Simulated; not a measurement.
Planning a run of the program on NaHO (Cmcm). The input:

```yaml
crystal:
  lattice:
    - [1.6842936936, -5.4512584206, 0.0]
    - [1.6842936936, 5.4512584206, 0.0]
    - [0.0, 0.0, 3.3531446]
  atoms:
    - { symbol: Na, position: [0.339311, 0.660689, 0.25] }
    - { symbol: Na, position: [0.660689, 0.339311, 0.75] }
    - { symbol: H, position: [0.04195634, 0.95804366, 0.25] }
    - { symbol: H, position: [0.95804366, 0.04195634, 0.75] }
    - { symbol: O, position: [0.86952565, 0.13047435, 0.75] }
    - { symbol: O, position: [0.13047435, 0.86952565, 0.25] }
kpoints:
  mp_grid: { grid: [4, 4, 4] }
hamiltonian:
  xc: lda
scf:
  occupations: { method: fixed }
gw:
  n_empty_bands: 64
  ecut_chi: 60.0
  qp_bands: [v1, c1]
  qp_kpoints: band_edges
  screening: { model: contour_deformation }
```

```sh
dft run input.yaml --threads 2 --pin off --max-ram 36864MiB --backend cpu --events-out ev --progress --plain --runs-dir out
```

**Question.** Estimate wall time and host memory on 2 threads of Arm Neoverse V1, shared host.

It took 26 s; on shared hardware allow 13 s to 51 s. Peak host memory was 0.32 GiB. The sizes that set the cost: 1217 plane waves a state, 21 irreducible k points, 80 bands summed, 69 plane waves in the screening and 7 SCF cycles.

The screening grows as filled bands × empty bands × pairs of k points, times the square of the screening basis for the matrix.

[Paths, hosts, dates, memory and timing lines, banners, echoed tables and standing remarks are left out of the program output.]

[Logs are printed without paths, hosts, clocks, repeated set-up lines and the standing remarks that a program may print on its own settings, such as how far it seeks lower states.]

[Runs of the session that timed out or met a known fault of the program may be left out.]

[Cells called generated may have been cut or substituted from an entry of the Crystallography Open Database or the Materials Project.]

[Hosts, paths, dates, database ids (printed as entryN), source tags and the programs' standing remarks are cut or masked in the printed files.]
